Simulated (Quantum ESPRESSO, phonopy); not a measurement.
# AgBr: pressure against volume, fitted and tested on a withheld row

The database entry behind the starting cell differs from later determinations by our own check (about 0.6 % short of the room-temperature cell), so it need not match the best structure at ambient conditions.

System: AgBr, 1 Ag and 1 Br in the cell, space group Fm-3m. From the study “AgBr (Fm-3m): a volume series of phonon spectra”.

Method: DFT LDA, scalar-relativistic, plane waves, GBRV ultrasoft pseudopotentials (Quantum ESPRESSO 7.5). Settings shared by all rows: cutoff 40 Ry. The q-mesh is coarse, and the expansion can converge slowly with it. The fitted bulk modulus rises from 60.2 to 63.6 GPa between 100 and 325 K while the crystal expands, which a sound fit does not give, so modulus and expansion are not to be trusted. The printed pressures lie 0.75 GPa below −dE/dV of the same runs on average, in a series that spans 5.0 GPa: energy and stress disagree, as they do when the basis is incomplete, so the pressures are not converged.

The table, with one value held back:

```csv
volume (Å³/atom),pressure (GPa)
20.929,2.157
21.252,1.010
21.576,-0.036
21.9,-0.990
22.223,?
22.655,-2.889
```

**Question.** Choose a law, fit it, and give the withheld pressure (volume = 22.223 Å³/atom).

**Law.** The bulk modulus is B = −dP/d ln V, and it changes with volume, so the pressure is fitted as a parabola in u = ln(V/21.9). In symbols, P = c0 + c1 u + c2 u², with pressure in GPa.

**Fit.** Least squares on 5 rows gives c0 = -0.99281, c1 = -61.6915 and c2 = 170.173.

| volume (Å³/atom) | u | computed | fit | computed − fit |
| --- | --- | --- | --- | --- |
| 20.929 | -0.045351 | 2.157 | 2.1549 | 0.0021 |
| 21.252 | -0.030036 | 1.010 | 1.0137 | -0.0037 |
| 21.576 | -0.014905 | -0.036 | -0.0355 | -0.0005 |
| 21.9 | 0 | -0.990 | -0.9928 | 0.0028 |
| 22.655 | 0.033894 | -2.889 | -2.8883 | -0.0007 |

At V = 21.9, where u = 0, the slope gives B = −dP/d ln V = 61.7 GPa. The fit crosses zero pressure at u = -0.0154, V = 21.56 Å³/atom.

**Prediction.** At volume = 22.223 Å³/atom, u = 0.014641, so the law predicts -1.8596 GPa. The computed value is -1.854 GPa, 0.0056 above the prediction (0.3 % of it). The row lies between fitted rows, so this is an interpolation. The miss is 2.4 times the rms residual of the fit, 0.0023.

Measured cost of this study's runs, whether or not they are used above (LDA, AgBr, cutoff 40 Ry), on shared hosts:

| program | run | atoms | k-mesh | supercell | hardware | runs | wall time |
| --- | --- | --- | --- | --- | --- | --- | --- |
| Quantum ESPRESSO's pw.x | SCF | 2 | 6×6×6 | – | 8 MPI ranks of Arm Neoverse V1 | 1 | 2 s |
| Quantum ESPRESSO's pw.x | cell relaxation | 2 | 10×10×10 | – | 8 MPI ranks of Arm Neoverse V1 | 1 | 15 s |
| Quantum ESPRESSO's pw.x | SCF | 2 | 12×12×12 | – | 8 MPI ranks of Arm Neoverse V1 | 6 | 3.9 to 4.9 s each |
| Quantum ESPRESSO's ph.x | phonons by linear response | 2 | 12×12×12 | – | 8 MPI ranks of Arm Neoverse V1 | 6 | 97 s to 1.9 min each |
| Quantum ESPRESSO's pw.x | SCF | 16 in the unit cell | 4×4×4 | 2×2×2 | 4 MPI ranks of Arm Neoverse V1 | 7 | 4.1 to 4.5 min each |

Each time is that of one step. Some steps read the files of earlier runs, which need not all be listed here.

[Logs are printed without paths, hosts, clocks, repeated set-up lines and the standing remarks that a program may print on its own settings, such as how far it seeks lower states.]

[Hosts, paths, dates, database ids (printed as entryN), source tags and the programs' standing remarks are cut or masked in the printed files.]

[A step with changed settings may run another functional than the one named; its input shows which.]
